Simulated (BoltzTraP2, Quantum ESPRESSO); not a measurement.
# BN: band edges, effective masses and transport, part 3 of 5

Wanted: the gap, valleys, effective masses and constant-relaxation-time transport of BN.

Quantum ESPRESSO 7.5; DFT LDA, scalar-relativistic, plane waves, PseudoDojo norm-conserving pseudopotentials.

So far, gap on the ground-state mesh (eV): step 2 (a first look on a coarse mesh) 2.62; step 3 (relaxing the structure) 3.35.

### Step 4. Ground state

The self-consistent density of the unstrained cell, on which its band runs build.

scf.in

```
&CONTROL
  calculation = 'scf'
  prefix      = 'x'
  outdir      = './tmp'
  pseudo_dir  = './pseudo'
  tprnfor     = .true.
  tstress     = .true.
/
&SYSTEM
  ibrav       = 0
  nat         = 2
  ntyp        = 2
  ecutwfc     = 84.0
  occupations = 'fixed'
  nbnd        = 6
/
&ELECTRONS
  conv_thr         = 1.0d-12
  mixing_beta      = 0.7
  electron_maxstep = 100
/
ATOMIC_SPECIES
 B      10.8100  B.upf
 N      14.0070  N.upf
CELL_PARAMETERS angstrom
     2.487321464   -0.002382553    0.002070078
    -1.238464110    2.157076971   -0.001900714
    -0.622002154   -1.079008877    3.247407109
ATOMIC_POSITIONS crystal
 B      0.002546216   0.002246162  -0.006595019
 N      0.336111181   0.668676235   0.993400019
K_POINTS automatic
 10 10 10 0 0 0
```

Run with:

```
> OMP_NUM_THREADS=1 mpirun -n 4 pw.x -nk 4 -in scf.in > scf.out
```

The log of the run:

```text
[banner, memory and clock lines left out]
Program PWSCF v.7.5

     G-vector sticks info

     bravais-lattice index     =            0
     lattice parameter (alat)  =       4.7004  a.u.
     unit-cell volume          =     117.5176 (a.u.)^3
     number of atoms/cell      =            2
     number of atomic types    =            2
     number of electrons       =         8.00
     number of Kohn-Sham states=            6
     kinetic-energy cutoff     =      84.0000  Ry
     charge density cutoff     =     336.0000  Ry
     scf convergence threshold =      1.0E-12
     mixing beta               =       0.7000
     number of iterations used =            8  plain     mixing
     Exchange-correlation= SLA  PW   NOGX NOGC
                           (   1   4   0   0   0   0   0)

     celldm(1)=   4.700360  celldm(2)=   0.000000  celldm(3)=   0.000000
     celldm(4)=   0.000000  celldm(5)=   0.000000  celldm(6)=   0.000000

     crystal axes: (cart. coord. in units of alat)
               a(1) = (   0.999999  -0.000958   0.000832 )
               a(2) = (  -0.497910   0.867228  -0.000764 )
               a(3) = (  -0.250069  -0.433803   1.305583 )

     reciprocal axes: (cart. coord. in units 2 pi/alat)
               b(1) = (  1.000233  0.574611  0.382507 )
               b(2) = (  0.000786  1.153888  0.383551 )
               b(3) = ( -0.000637  0.000309  0.765922 )

     PseudoPot. # 1 for B  read from file:
     ./pseudo/B.upf
     Pseudo is Norm-conserving + core correction, Zval =  3.0
     Using radial grid of 1498 points,  4 beta functions with:
                l(1) =   0
                l(2) =   0
                l(3) =   1
                l(4) =   1

     PseudoPot. # 2 for N  read from file:
     ./pseudo/N.upf
     Pseudo is Norm-conserving + core correction, Zval =  5.0
     Using radial grid of 1058 points,  4 beta functions with:
                l(1) =   0
                l(2) =   0
                l(3) =   1
                l(4) =   1

     atomic species   valence    mass     pseudopotential
     B                 3.00    10.81000     B ( 1.00)
     N                 5.00    14.00700     N ( 1.00)

     No symmetry found

   Cartesian axes

     site n.     atom                  positions (alat units)
         1        B      tau(   1) = (   0.0030770   0.0048064  -0.0086099  )
         2        N      tau(   2) = (  -0.2452483   0.1486328   1.2967349  )

     number of k points=   504

     Number of k-points >= 100: set verbosity='high' to print them.

     Dense  grid:    12245 G-vectors     FFT dimensions: (  27,  27,  40)

     Initial potential from superposition of free atoms

     starting charge       7.9998, renormalised to       8.0000
     Starting wfcs are    8 randomized atomic wfcs

     per-process dynamical memory:    28.1 Mb

     Self-consistent Calculation

     iteration #  1     ecut=    84.00 Ry     beta= 0.70
     Davidson diagonalization with overlap
     ethr =  1.00E-02,  avg # of iterations =  3.4

     total energy              =     -26.71400302 Ry
     estimated scf accuracy    <       0.38507423 Ry

     iteration #  2     ecut=    84.00 Ry     beta= 0.70
     Davidson diagonalization with overlap
     ethr =  4.81E-03,  avg # of iterations =  2.0

     total energy              =     -26.81277361 Ry
     estimated scf accuracy    <       0.16414273 Ry

     iteration #  3     ecut=    84.00 Ry     beta= 0.70
     Davidson diagonalization with overlap
     ethr =  2.05E-03,  avg # of iterations =  1.5

     total energy              =     -26.84064789 Ry
     estimated scf accuracy    <       0.00187316 Ry

     iteration #  4     ecut=    84.00 Ry     beta= 0.70
     Davidson diagonalization with overlap
     ethr =  2.34E-05,  avg # of iterations =  7.3

     total energy              =     -26.84237178 Ry
     estimated scf accuracy    <       0.00132630 Ry

     iteration #  5     ecut=    84.00 Ry     beta= 0.70
     Davidson diagonalization with overlap
     ethr =  1.66E-05,  avg # of iterations =  1.8

     total energy              =     -26.84259042 Ry
     estimated scf accuracy    <       0.00001255 Ry

     iteration #  6     ecut=    84.00 Ry     beta= 0.70
     Davidson diagonalization with overlap
     c_bands:  1 eigenvalues not converged
     ethr =  1.57E-07,  avg # of iterations =  5.6

     total energy              =     -26.84260476 Ry
     estimated scf accuracy    <       0.00002204 Ry

     iteration #  7     ecut=    84.00 Ry     beta= 0.70
     Davidson diagonalization with overlap
     ethr =  1.57E-07,  avg # of iterations =  2.0

     total energy              =     -26.84260979 Ry
     estimated scf accuracy    <       0.00000022 Ry

     iteration #  8     ecut=    84.00 Ry     beta= 0.70
     Davidson diagonalization with overlap
     ethr =  2.79E-09,  avg # of iterations =  3.6

     total energy              =     -26.84260980 Ry
     estimated scf accuracy    <       0.00000017 Ry

     iteration #  9     ecut=    84.00 Ry     beta= 0.70
     Davidson diagonalization with overlap
     ethr =  2.13E-09,  avg # of iterations =  1.3

     total energy              =     -26.84260982 Ry
     estimated scf accuracy    <       0.00000001 Ry

     iteration # 10     ecut=    84.00 Ry     beta= 0.70
     Davidson diagonalization with overlap
     ethr =  1.59E-10,  avg # of iterations =  3.4

     total energy              =     -26.84260982 Ry
     estimated scf accuracy    <          5.4E-11 Ry

     iteration # 11     ecut=    84.00 Ry     beta= 0.70
     Davidson diagonalization with overlap
     ethr =  6.71E-13,  avg # of iterations =  4.1

     total energy              =     -26.84260982 Ry
     estimated scf accuracy    <          2.4E-10 Ry

     iteration # 12     ecut=    84.00 Ry     beta= 0.70
     Davidson diagonalization with overlap
     ethr =  6.71E-13,  avg # of iterations =  2.0

     total energy              =     -26.84260982 Ry
     estimated scf accuracy    <          2.4E-11 Ry

     iteration # 13     ecut=    84.00 Ry     beta= 0.70
     Davidson diagonalization with overlap
     ethr =  3.01E-13,  avg # of iterations =  2.0

     End of self-consistent calculation

     Number of k-points >= 100: set verbosity='high' to print the bands.

     highest occupied, lowest unoccupied level (ev):     4.9851    8.3324

!    total energy              =     -26.84260982 Ry
     estimated scf accuracy    <          2.0E-13 Ry

     The total energy is the sum of the following terms:
     one-electron contribution =      -7.22873576 Ry
     hartree contribution      =       7.84665007 Ry
     xc contribution           =      -8.63340952 Ry
     ewald contribution        =     -18.82711461 Ry

     convergence has been achieved in  13 iterations

     Forces acting on atoms (cartesian axes, Ry/au):

     atom    1 type  1   force =    -0.00000988    0.00000573    0.00001462
     atom    2 type  2   force =     0.00000988   -0.00000573   -0.00001462

     Total force =     0.000026     Total SCF correction =     0.000000

     Computing stress (Cartesian axis) and pressure

          total   stress  (Ry/bohr**3)                   (kbar)     P=        0.95
   0.00000218  -0.00000004   0.00000041            0.32       -0.01        0.06
  -0.00000004   0.00000214  -0.00000024           -0.01        0.31       -0.03
   0.00000041  -0.00000024   0.00001500            0.06       -0.03        2.21

     XML data file, charge density, pseudopotentials, collected wavefunctions
```

Run time: 23 s. Hardware: 4 MPI ranks of Arm Neoverse V2, shared host; peak memory 0.08 GiB.

Numbers from this step:

| Item | Value |
| --- | --- |
| pressure | 0.09467 GPa |

At this level the gap is 3.35 eV on the k-mesh of the self-consistent run, which can miss the band edges.

### Step 5. Band mesh and path

Transport needs the bands over the whole zone. They are solved at fixed density on 8×8×8 points, with empty bands.

nscf.in

```
&CONTROL
  verbosity = 'high'
  calculation = 'nscf'
  prefix      = 'x'
  outdir      = './tmp'
  pseudo_dir  = './pseudo'
/
&SYSTEM
  nbnd = 12
  ibrav       = 0
  nat         = 2
  ntyp        = 2
  ecutwfc     = 84.0
  occupations = 'fixed'
/
&ELECTRONS
  diago_full_acc = .true.
  diago_thr_init = 1.0d-9
  conv_thr         = 1.0d-12
  mixing_beta      = 0.7
  electron_maxstep = 100
/
ATOMIC_SPECIES
 B      10.8100  B.upf
 N      14.0070  N.upf
CELL_PARAMETERS angstrom
     2.487321464   -0.002382553    0.002070078
    -1.238464110    2.157076971   -0.001900714
    -0.622002154   -1.079008877    3.247407109
ATOMIC_POSITIONS crystal
 B      0.002546216   0.002246162  -0.006595019
 N      0.336111181   0.668676235   0.993400019
K_POINTS automatic
 8 8 8 0 0 0
```

Run with:

```
> OMP_NUM_THREADS=1 mpirun -n 4 pw.x -nk 4 -in nscf.in > nscf.out
```

The log of the run:

```text
[banner, memory and clock lines left out]
Program PWSCF v.7.5

     Atomic positions and unit cell read from directory:
     ./tmp/x.save/

     G-vector sticks info

     bravais-lattice index     =            0
     lattice parameter (alat)  =       4.7004  a.u.
     unit-cell volume          =     117.5176 (a.u.)^3
     number of atoms/cell      =            2
     number of atomic types    =            2
     number of electrons       =         8.00
     number of Kohn-Sham states=           12
     kinetic-energy cutoff     =      84.0000  Ry
     charge density cutoff     =     336.0000  Ry
     Exchange-correlation= SLA  PW   NOGX NOGC
                           (   1   4   0   0   0   0   0)

     celldm(1)=   4.700360  celldm(2)=   0.000000  celldm(3)=   0.000000
     celldm(4)=   0.000000  celldm(5)=   0.000000  celldm(6)=   0.000000

     crystal axes: (cart. coord. in units of alat)
               a(1) = (   0.999999  -0.000958   0.000832 )
               a(2) = (  -0.497910   0.867228  -0.000764 )
               a(3) = (  -0.250069  -0.433803   1.305583 )

     reciprocal axes: (cart. coord. in units 2 pi/alat)
               b(1) = (  1.000233  0.574611  0.382507 )
               b(2) = (  0.000786  1.153888  0.383551 )
               b(3) = ( -0.000637  0.000309  0.765922 )

     PseudoPot. # 1 for B  read from file:
     ./pseudo/B.upf
     Pseudo is Norm-conserving + core correction, Zval =  3.0
     Using radial grid of 1498 points,  4 beta functions with:
                l(1) =   0
                l(2) =   0
                l(3) =   1
                l(4) =   1

     PseudoPot. # 2 for N  read from file:
     ./pseudo/N.upf
     Pseudo is Norm-conserving + core correction, Zval =  5.0
     Using radial grid of 1058 points,  4 beta functions with:
                l(1) =   0
                l(2) =   0
                l(3) =   1
                l(4) =   1

     atomic species   valence    mass     pseudopotential
     B                 3.00    10.81000     B ( 1.00)
     N                 5.00    14.00700     N ( 1.00)

     No symmetry found

   Cartesian axes

     site n.     atom                  positions (alat units)
         1        B      tau(   1) = (   0.0030770   0.0048064  -0.0086099  )
         2        N      tau(   2) = (  -0.2452483   0.1486328   1.2967349  )

   Crystallographic axes

     site n.     atom                  positions (cryst. coord.)
         1        B      tau(   1) = (  0.0025462  0.0022462 -0.0065950  )
         2        N      tau(   2) = (  0.3361112  0.6686762  0.9934000  )

     number of k points=   260
                       cart. coord. in units 2pi/alat
        k(    1) = (   0.0000000   0.0000000   0.0000000), wk =   0.0039062
        k(    2) = (  -0.0000796   0.0000386   0.0957403), wk =   0.0078125
        k(    3) = (  -0.0001593   0.0000773   0.1914805), wk =   0.0078125
        k(    4) = (  -0.0002389   0.0001159   0.2872208), wk =   0.0078125
        k(    5) = (   0.0003186  -0.0001545  -0.3829610), wk =   0.0039062
        k(    6) = (   0.0000983   0.1442360   0.0479438), wk =   0.0078125
        [...]

                       cryst. coord.
        k(    1) = (   0.0000000   0.0000000   0.0000000), wk =   0.0039062
        k(    2) = (  -0.0000000  -0.0000000   0.1250000), wk =   0.0078125
        k(    3) = (  -0.0000000  -0.0000000   0.2500000), wk =   0.0078125
        k(    4) = (  -0.0000000   0.0000000   0.3750000), wk =   0.0078125
        k(    5) = (   0.0000000   0.0000000  -0.5000000), wk =   0.0039062
        k(    6) = (  -0.0000000   0.1250000  -0.0000000), wk =   0.0078125
        [...]

     Dense  grid:    12245 G-vectors     FFT dimensions: (  27,  27,  40)

     Dynamical RAM for                 wfc:       0.28 MB

     Dynamical RAM for     wfc (w. buffer):       0.28 MB

     Dynamical RAM for           str. fact:       0.37 MB

     Dynamical RAM for           local pot:       0.00 MB

     Dynamical RAM for          nlocal pot:       0.37 MB

     Dynamical RAM for                qrad:       0.84 MB

     Dynamical RAM for          rho,v,vnew:       1.23 MB

     Dynamical RAM for           G-vectors:       0.79 MB

     Dynamical RAM for          h,s,v(r/c):       0.03 MB

     Dynamical RAM for          <psi|beta>:       0.00 MB

     Dynamical RAM for                 psi:       0.56 MB

     Dynamical RAM for                hpsi:       0.56 MB

     Dynamical RAM for      wfcinit/wfcrot:       0.56 MB

     The potential is recalculated from file :
     ./tmp/x.save/charge-density

     Starting wfcs are    8 randomized atomic wfcs +    4 random wfcs

     Band Structure Calculation
     Davidson diagonalization with overlap

     Computing kpt #:     1  of    65 on this pool

     Computing kpt #:     2  of    65 on this pool

     Computing kpt #:     3  of    65 on this pool

     Computing kpt #:     4  of    65 on this pool

     Computing kpt #:     5  of    65 on this pool

     Computing kpt #:     6  of    65 on this pool

     Computing kpt #:     7  of    65 on this pool

     Computing kpt #:     8  of    65 on this pool

     Computing kpt #:     9  of    65 on this pool

     Computing kpt #:    10  of    65 on this pool

     Computing kpt #:    11  of    65 on this pool

     Computing kpt #:    12  of    65 on this pool

     Computing kpt #:    13  of    65 on this pool

     Computing kpt #:    14  of    65 on this pool

     Computing kpt #:    15  of    65 on this pool

     Computing kpt #:    16  of    65 on this pool

[...]
Computing kpt #:    58  of    65 on this pool

     Computing kpt #:    59  of    65 on this pool

     Computing kpt #:    60  of    65 on this pool

     Computing kpt #:    61  of    65 on this pool

     Computing kpt #:    62  of    65 on this pool

     Computing kpt #:    63  of    65 on this pool

     Computing kpt #:    64  of    65 on this pool

     Computing kpt #:    65  of    65 on this pool

     ethr =  1.00E-09,  avg # of iterations = 27.4

     End of band structure calculation

          k = 0.0000 0.0000 0.0000 (  1541 PWs)   bands (ev):

   -12.9241   0.7004   3.4941   3.4981   9.9120  16.5207  16.6453  18.0215
    20.0647  30.6138  32.9976  33.3334

          k =-0.0001 0.0000 0.0957 (  1514 PWs)   bands (ev):

   -12.8738   0.2563   3.4908   3.4965  10.6716  16.5273  16.6160  18.0045
    20.1464  30.4517  32.8566  33.6896

          k =-0.0002 0.0001 0.1915 (  1506 PWs)   bands (ev):

   -12.7479  -0.6539   3.4733   3.5022  12.4389  16.5441  16.5462  17.9367
    20.4367  30.0586  31.7036  34.7358

          k =-0.0002 0.0001 0.2872 (  1500 PWs)   bands (ev):

   -12.6147  -1.4236   3.4560   3.5078  14.2571  16.4781  16.5622  17.7939
    21.0164  28.7954  30.6144  34.5421

     [... levels at further points cut ...]
          k =-0.5002-0.8644-0.7660 (  1534 PWs)   bands (ev):

    -9.4521  -3.9548   0.5597   3.1577   8.3324  14.9792  19.6795  24.1569
    25.7014  26.5898  31.0735  31.6830

     highest occupied, lowest unoccupied level (ev):     5.0784    8.3324

     XML data file, pseudopotentials, collected wavefunctions
```

Elapsed: 9.5 s, on 4 MPI ranks; peak memory 0.09 GiB; 38 s of CPU time.

This step gave:

* gap on the band mesh: 3.254 eV

(Continued in part 4 of 5.)

[Launcher and loader lines and one remark on files are left out of these logs.]

[Logs are printed without paths, hosts, clocks, repeated set-up lines and the standing remarks that a program may print on its own settings, such as how far it seeks lower states.]

[Hosts, paths, dates, database ids (printed as entryN), source tags and the programs' standing remarks are cut or masked in the printed files.]
